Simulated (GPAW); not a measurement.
## GaP: converging an optical spectrum

Aim: the cheapest settings that give the static response of GaP within 1 % of the best run.

Program: GPAW 26.7.0. Level of theory: DFT, PBE, plane-wave PAW (GPAW data sets), scalar-relativistic, RPA, optical limit. Results are calculated unless marked as measured.

## (1) The starting structure

Symmetry: F-43m, No. 216, cubic system. Conventional cell: a = 5.451 Å, b = 5.451 Å, c = 5.451 Å, α = 90.00°, β = 90.00°, γ = 90.00°. Ga has 4 P at 2.36 Å nearest. Nearest to P lie 4 Ga at 2.36 Å. Farther neighbours are not listed.

Structure file:

```cif
data_structure
_symmetry_space_group_name_H-M 'F-43m'
_symmetry_Int_Tables_number 216
_cell_length_a 5.4505
_cell_length_b 5.4505
_cell_length_c 5.4505
_cell_angle_alpha 90.000
_cell_angle_beta 90.000
_cell_angle_gamma 90.000
_cell_volume 161.92
loop_
_atom_site_label
_atom_site_type_symbol
_atom_site_symmetry_multiplicity
_atom_site_Wyckoff_symbol
_atom_site_fract_x
_atom_site_fract_y
_atom_site_fract_z
_atom_site_occupancy
Ga1 Ga 4 a 0.00000 0.00000 0.00000 1
P1 P 4 c 0.25000 0.25000 0.25000 1
```

## (2) Ground state

The self-consistent density comes first; it also tells whether there is a gap, which decides the occupations and the need for a Drude term.

The input, gs.py:

```python
from ase import Atoms
from ase.dft.bandgap import bandgap
from gpaw import GPAW, PW, FermiDirac

atoms = Atoms(['Ga', 'P'],
              cell=[[0.000000000000, 2.725250000000, 2.725250000000],
                    [2.725250000000, 0.000000000000, 2.725250000000],
                    [2.725250000000, 2.725250000000, 0.000000000000]],
              scaled_positions=[[0.000000000000, 0.000000000000, 0.000000000000],
                                [0.750000000000, 0.750000000000, 0.750000000000]],
              pbc=[True, True, True])
atoms.calc = GPAW(mode=PW(500), xc='PBE', kpts={'size': (7, 7, 7), 'gamma': True},
                  occupations=FermiDirac(0.05), maxiter=150, txt='gs.txt')
print('energy (eV)', atoms.get_potential_energy())
print('Fermi level (eV)', atoms.calc.get_fermi_level())
print('valence electrons', atoms.calc.get_number_of_electrons())
print('gap (eV)', bandgap(atoms.calc, output=None)[0])
print('direct gap (eV)', bandgap(atoms.calc, direct=True, output=None)[0])
atoms.calc.write('gs.gpw')
```

The run is started by

```bash
$ OMP_NUM_THREADS=1 python gs.py
```

Numbers of over 12 decimals in the logs are rounded to 6 here.

The program printed:

```text
__  _  _
 | _ |_)|_||  |
 |__||  | ||/\| - 26.7.0

Versions:
  Python: 3.12.14
  ASE:    3.29.0
  Numpy:  2.5.5
  Scipy:  1.18.1
  Libxc:  7.0.0

Input parameters:
  mode=PW(ecut=500.0),
  kpts=MonkhorstPack(size=(7, 7, 7), gamma=True),
  maxiter=150,
  occupations=Occupations(name='fermi-dirac', width=0.05, fixmagmom=False),
  xc=XC(name='PBE')

Diagonalizing LCAO Hamiltonian
Converting LCAO to pw mode

[...]
|          6 |         8.886 |     0.000 |
|          7 |         8.886 |     0.000 |

Gap: 1.613 eV
Transition (v -> c):
  (s=0, k=0, n=3, [0.00, 0.00, 0.00]) -> (s=0, k=16, n=4, [0.43, 0.43, 0.00])
Direct/indirect transitions are different
Direct gap: 1.894 eV
Transition at: (s=0, k=0, n=3, [0.00, 0.00, 0.00])

--- standard output ---
energy (eV) -9.033053
Fermi level (eV) 5.742265
valence electrons 8.0
gap (eV) 1.613326
direct gap (eV) 1.894437
[key lines of the parts left out:]
Converged in 8 steps
Free energy:      -9.033053
dipole moment: (-10.816895, -10.816895, -10.816895)  # |e|*Ang
```

Run time: 3.8 s. Hardware: 1 thread of Arm Neoverse V1, shared host; peak memory 0.13 GiB.

There is a gap, 1.61 eV on this mesh (points off the mesh can give less), so no carriers' term is needed.

## (3) Bands for the response

At the fixed density, many empty bands are solved on the mesh of the response, since the spectrum sums over them.

The input, nscf.py:

```python
from ase.dft.bandgap import bandgap
from gpaw import GPAW, FermiDirac

calc = GPAW('gs.gpw').fixed_density(kpts={'size': (11, 11, 11), 'gamma': True}, nbands=44, convergence={'bands': 38},
                                    occupations=FermiDirac(0.001), txt='nscf.txt')
print('gap (eV)', bandgap(calc, output=None)[0])
print('direct gap (eV)', bandgap(calc, direct=True, output=None)[0])
print('top band over the Fermi level (eV)', min(calc.get_eigenvalues(kpt=k)[37] for k in range(len(calc.get_ibz_k_points()))) - calc.get_fermi_level())
calc.write('full.gpw', mode='all')
```

The run is started by

```bash
$ OMP_NUM_THREADS=1 python nscf.py
```

The program printed:

```text
Diagonalizing LCAO Hamiltonian
Converting LCAO to pw mode
convergence criteria:
- Maximum integral of absolute [eigenst]ate change: 4e-08 eV^2 / valence electron
maximum number of iterations: 150

SCF iterations
|iter     |      energy | eigst |  dens |
|iter:   1||             | +4.05 |       |
|iter:   2||             | +2.63 |       |
|iter:   3||             | +1.61 |       |
[...]
|iter:  14||             | -6.65 |       |
|iter:  15||             | -7.03 |       |
|iter:  16||             | -7.42c|       |
SCF steps: 16
  __  _  _
 | _ |_)|_||  |
 |__||  | ||/\| - 26.7.0

Versions:
  Python: 3.12.14
  ASE:    3.29.0
  Numpy:  2.5.5
  Scipy:  1.18.1
  Libxc:  7.0.0

Input parameters:
  mode=PW(ecut=500.0),
  convergence={'bands': 38},
  gpts=array([20, 20, 20]),
  kpts=MonkhorstPack(size=(11, 11, 11), gamma=True),
  maxiter=150,
  nbands=44,
  occupations=Occupations(name='fermi-dirac', width=0.001, fixmagmom=False),
  parallel={},
  xc=XC(name='PBE')

--- standard output ---
gap (eV) 1.625680
direct gap (eV) 1.894437
top band over the Fermi level (eV) 39.708970
```

It took 55 s on 1 thread; peak memory 0.18 GiB.

## (4) Dielectric function, RPA

Transitions between filled and empty bands, summed over the zone, give the optical response, so mesh, band count and broadening shape it.

The induced potential is part of this response.

The input, df.py:

```python
from gpaw.response.df import DielectricFunction

df = DielectricFunction('full.gpw', frequencies={'type': 'nonlinear', 'domega0': 0.03, 'omega2': 8},
                        ecut=60,
                        eta=0.15,
                        nbands=38,
                        txt='df.txt')
for direction in ['x']:
    df.get_dielectric_function(xc='RPA', direction=direction, filename=f'df_{direction}.csv')
```

The run is started by

```bash
$ OMP_NUM_THREADS=1 python df.py
```

The program printed:

```text
Using integrator: PointIntegrator
NonLinearFrequencyDescriptor(from 0.000 to 57.539 eV, 483 points)
Nonperiodic BCs:  [False False False]
Using integrator: PointIntegrator
NonLinearFrequencyDescriptor(from 0.000 to 57.539 eV, 483 points)
Nonperiodic BCs:  [False False False]

Calculating chi0 body with:
    Ground state adapter containing:
    Number of spins: 1
    Number of kpoints: 1331
    Number of irreducible kpoints: 56
    Number of completely occupied states: 4
    Number of partially occupied states: 4

    Linear response parametrization:
    q_c: [0.0, 0.0, 0.0]
[...]
Calculating chi0 optical extensions with:
    Ground state adapter containing:
    Number of spins: 1
    Number of kpoints: 1331
    Number of irreducible kpoints: 56
    Number of completely occupied states: 4
    Number of partially occupied states: 4

    Linear response parametrization:
    Number of frequency points: 483
    Planewave cutoff: 60.0
    Number of bands: 38
    Number of planewaves: 51
    Broadening (eta): 0.15
Integrating chi0 head and wings.

Symmetries of q_c:
    Direct symmetries (Uq -> q): 24
    Indirect symmetries (TUq -> q): 24
In total 48 allowed symmetries.

56 groups of equivalent kpoints. 95.792637% reduction.

Integral kind: spectral function wings
```

It took 5.6 s on 1 thread; peak memory 0.25 GiB.

The Im ε, E ∥ x has structure finer than the step of the table below, so its rows give means over 0.5 eV, whole bins alone (the curve runs from 0 to 15.0 eV). Peaks (eV: height): 4.47: 25.9, 5.32: 16.8.

Values under the direct gap are tails of Lorentzian lines. Table of Im ε, E ∥ x by photon energy; means over each step:

```
photon energy (eV)  Im ε, E ∥ x
               0.5       0.0834
               1.0        0.197
               1.5        0.478
               2.0         1.25
               2.5         3.91
               3.0         8.52
               3.5         9.81
               4.0         13.2
               4.5         20.6
               5.0         11.8
               5.5         13.7
               6.0         8.21
               6.5         5.53
               7.0         5.02
               7.5         4.00
               8.0         2.86
               8.5         2.53
               9.0         1.95
               9.5         2.08
              10.0         1.64
              10.5         1.44
              11.0         1.23
              11.5        0.928
              12.0        0.889
              12.5        0.682
              13.0        0.646
              13.5        0.548
              14.0        0.471
              14.5        0.419
```

## (5) K-mesh of the sum at mesh points

A plain sum over mesh points converges slowly, because sharp features of the joint density of states are sampled at few places.

Edit df.py of step 4 so:

```diff
@@ -5,3 +5,3 @@
                         eta=0.15,
-                        nbands=38,
+                        nbands=26,
                         txt='df.txt')
```

Each run of this series follows a band step on its own mesh, and only the first axis is run.

```csv
k-mesh of the sum at mesh points,"electronic dielectric constant ε∞, mean over x, y and z (by symmetry where fewer were run)",against the last (%),curve against the last (%),time,memory (GiB)
4×4×4,17.11,+78.65,81.3,7.2 s,0.24
6×6×6,11.66,+21.77,43.5,11 s,0.24
8×8×8,10.14,+5.94,23.6,17 s,0.24
11×11×11,9.575,+0.00,0.0,61 s,0.25
```

The curve's departure is the area between Im ε of a run and of the last, over the area under the last, as far as both reach. Times are for 1 thread of Arm Neoverse V1, shared host, the bands' step included.

The Im ε has structure finer than the step of the table below, so its rows give means over 0.5 eV, whole bins alone (the curve runs from 0 to 15.0 eV). Peaks (eV: height): 4×4×4 1.91: 16.2, 2.90: 60.7, 4.56: 58.0, 5.51: 17.9; 8×8×8 2.86: 16.8, 4.47: 26.6, 6.02: 13.8; 11×11×11 4.47: 25.9, 5.32: 16.8.

The runs together. The Im ε by photon energy; means over each step:

```csv
photon energy (eV),4×4×4,8×8×8,11×11×11
0.5,0.287,0.102,0.0834
1.0,0.795,0.251,0.197
1.5,3.26,0.731,0.478
2.0,10.8,2.04,1.25
2.5,12.4,5.31,3.91
3.0,36.9,10.8,8.52
3.5,7.83,8.47,9.81
4.0,15.5,16.1,13.2
4.5,39.8,21.2,20.6
5.0,11.0,8.94,11.8
5.5,13.4,8.92,13.7
6.0,8.50,12.1,8.21
6.5,2.06,7.45,5.53
7.0,2.06,5.17,5.02
7.5,1.10,3.42,4.00
8.0,1.30,1.96,2.86
8.5,2.56,2.01,2.53
9.0,1.62,2.43,1.95
9.5,2.94,2.45,2.08
10.0,4.50,1.79,1.64
10.5,2.32,1.09,1.44
11.0,0.935,1.16,1.23
11.5,0.840,1.19,0.928
12.0,0.426,0.824,0.889
12.5,0.605,0.668,0.682
13.0,0.842,0.657,0.646
13.5,0.471,0.566,0.548
14.0,0.830,0.444,0.471
14.5,0.406,0.428,0.419
```

The last two runs still differ by 5.9 %, so the k-mesh of the sum at mesh points isn't converged to 1 % within this series. The curve still moves by 24 % between the last two runs.

## (6) Number of bands

Each empty band adds transitions at higher energy and a little to the static response.

Edit df.py of step 5 so:

```diff
@@ -5,3 +5,3 @@
                         eta=0.15,
-                        nbands=26,
+                        nbands=7,
                         txt='df.txt')
```

The other runs of the series differ from it in this setting alone.

```
number of bands  electronic dielectric constant ε∞, mean over x, y and z (by symmetry where fewer were run)  against the last (%)  main peak (eV)  time  memory (GiB)
        7 bands                                                                                       9.331                 -2.55            4.48  58 s          0.23
        9 bands                                                                                       9.477                 -1.02            4.48  58 s          0.23
       14 bands                                                                                       9.521                 -0.57            4.48  58 s          0.24
       24 bands                                                                                       9.557                 -0.18            4.47  59 s          0.24
       38 bands                                                                                       9.575                 +0.00            4.47  61 s          0.25
```

Times are for 1 thread of Arm Neoverse V1, shared host, the bands' step included.

The runs together. Table of Im ε by photon energy; read off at these points:

| photon energy (eV) | 7 bands | 14 bands | 38 bands |
| --- | --- | --- | --- |
| 0.00 | 0 | 0 | 0 |
| 0.20 | 0.0313 | 0.0315 | 0.0317 |
| 0.40 | 0.0641 | 0.0644 | 0.0647 |
| 0.60 | 0.0999 | 0.100 | 0.101 |
| 0.80 | 0.141 | 0.142 | 0.143 |
| 1.00 | 0.191 | 0.192 | 0.193 |
| 1.20 | 0.257 | 0.258 | 0.260 |
| 1.40 | 0.355 | 0.357 | 0.358 |
| 1.60 | 0.540 | 0.542 | 0.544 |
| 1.80 | 1.06 | 1.06 | 1.06 |
| 2.00 | 1.25 | 1.26 | 1.26 |
| 2.20 | 1.35 | 1.35 | 1.36 |
| 2.40 | 2.55 | 2.56 | 2.57 |
| 2.60 | 4.90 | 4.92 | 4.94 |
| 2.80 | 8.95 | 8.98 | 9.03 |
| 2.86 | 10.2 | 10.2 | 10.2 |
| 3.00 | 8.30 | 8.29 | 8.31 |
| 3.20 | 7.96 | 7.97 | 8.00 |
| 3.40 | 9.12 | 9.13 | 9.18 |
| 3.60 | 10.1 | 10.1 | 10.2 |
| 3.80 | 12.1 | 12.1 | 12.2 |
| 4.00 | 11.8 | 11.9 | 12.1 |
| 4.20 | 15.8 | 16.1 | 16.4 |
| 4.40 | 23.4 | 23.8 | 24.1 |
| 4.47 | 25.5 | 25.7 | 25.9 |
| 4.60 | 20.0 | 19.9 | 19.9 |
| 4.80 | 10.5 | 10.6 | 10.7 |
| 5.00 | 10.7 | 10.9 | 11.1 |
| 5.20 | 14.0 | 14.3 | 14.5 |

From 14 bands on, the result stays within 1 % of the last run, at 97 % of its time.

## (7) Local-field cutoff

This series holds local fields. The dielectric matrix grows with this cutoff, and its cost grows faster.

The input, df.py:

```python
from gpaw.response.df import DielectricFunction

df = DielectricFunction('full.gpw', frequencies={'type': 'nonlinear', 'domega0': 0.03, 'omega2': 8},
                        ecut=10,
                        eta=0.15,
                        nbands=38,
                        txt='df.txt')
for direction in ['x']:
    df.get_dielectric_function(xc='RPA', direction=direction, filename=f'df_{direction}.csv')
```

The other runs of the series differ from it in this setting alone.

| local-field cutoff | electronic dielectric constant ε∞, mean over x, y and z (by symmetry where fewer were run) | against the last (%) | main peak (eV) | curve against the last (%) | time | memory (GiB) |
| --- | --- | --- | --- | --- | --- | --- |
| 10 eV | 10.66 | +12.41 | 4.43 | 15.1 | 59 s | 0.2 |
| 20 eV | 9.973 | +5.17 | 4.45 | 8.4 | 60 s | 0.2 |
| 40 eV | 9.883 | +4.22 | 4.45 | 7.2 | 60 s | 0.2 |
| 60 eV | 9.575 | +0.97 | 4.47 | 1.5 | 61 s | 0.25 |
| 100 eV | 9.492 | +0.09 | 4.48 | 0.1 | 63 s | 0.37 |
| 150 eV | 9.483 | +0.00 | 4.48 | 0.0 | 69 s | 0.82 |

Times are for 1 thread of Arm Neoverse V1, shared host, the bands' step included.

The Im ε has structure finer than the step of the table below, so its rows give means over 0.5 eV, whole bins alone (the curve runs from 0 to 15.0 eV). Peaks (eV: height): 10 eV 4.42: 30.5, 5.27: 19.6; 60 eV 4.47: 25.9, 5.32: 16.8; 150 eV 4.47: 25.6, 5.32: 16.7.

The runs together. Table of Im ε by photon energy; means over each step:

| photon energy (eV) | 10 eV | 60 eV | 150 eV |
| --- | --- | --- | --- |
| 0.5 | 0.0945 | 0.0834 | 0.0819 |
| 1.0 | 0.222 | 0.197 | 0.194 |
| 1.5 | 0.525 | 0.478 | 0.469 |
| 2.0 | 1.35 | 1.25 | 1.22 |
| 2.5 | 4.32 | 3.91 | 3.82 |
| 3.0 | 9.37 | 8.52 | 8.33 |
| 3.5 | 11.4 | 9.81 | 9.55 |
| 4.0 | 16.8 | 13.2 | 12.9 |
| 4.5 | 24.0 | 20.6 | 20.4 |
| 5.0 | 14.7 | 11.8 | 11.7 |
| 5.5 | 14.9 | 13.7 | 13.8 |
| 6.0 | 8.54 | 8.21 | 8.31 |
| 6.5 | 6.23 | 5.53 | 5.57 |
| 7.0 | 5.22 | 5.02 | 5.06 |
| 7.5 | 3.84 | 4.00 | 4.06 |
| 8.0 | 2.95 | 2.86 | 2.91 |
| 8.5 | 2.59 | 2.53 | 2.58 |
| 9.0 | 2.00 | 1.95 | 1.97 |
| 9.5 | 2.02 | 2.08 | 2.10 |
| 10.0 | 1.42 | 1.64 | 1.66 |
| 10.5 | 1.31 | 1.44 | 1.45 |
| 11.0 | 0.936 | 1.23 | 1.24 |
| 11.5 | 0.805 | 0.928 | 0.935 |
| 12.0 | 0.717 | 0.889 | 0.896 |
| 12.5 | 0.553 | 0.682 | 0.688 |
| 13.0 | 0.517 | 0.646 | 0.652 |
| 13.5 | 0.434 | 0.548 | 0.552 |
| 14.0 | 0.339 | 0.471 | 0.476 |
| 14.5 | 0.316 | 0.419 | 0.423 |

From 60 eV on, the result stays within 1 % of the last run, at 88 % of its time. The whole curve is within 5 % from 60 eV on. The first run holds no local fields at all, since the cutoff lies under the shortest reciprocal vector.

## (8) Results

| Property | Result |
| --- | --- |
| k-mesh of the sum at mesh points | not converged (9.575, 61 s) |
| number of bands | 14 bands (9.521, 58 s) |
| local-field cutoff | 60 eV (9.575, 61 s) |

In words: Settings that hold the static response within 1 %: local-field cutoff: 60 eV; number of bands: 14 bands. Not converged here: k-mesh of the sum at mesh points. The static response is most sensitive to the k-mesh of the sum at mesh points, where the cheapest run is off by 78.6 %. For the whole curve within 5 %: local-field cutoff: 60 eV. Converging each setting alone doesn't prove that they hold together. Convergence concerns the numerics only. Excitons and phonon-assisted transitions are missing; PBE gaps are as a rule too small, which pulls the onset down and ε∞ up. The sum runs over mesh points, so small or evenly spaced maxima can still be ripples of the mesh.

[Machine, clock and banner lines and Python warnings are left out of the logs.]

[Logs are printed without paths, hosts, clocks, repeated set-up lines and the standing remarks that a program may print on its own settings, such as how far it seeks lower states.]

[Hosts, paths, dates, database ids (printed as entryN), source tags and the programs' standing remarks are cut or masked in the printed files.]
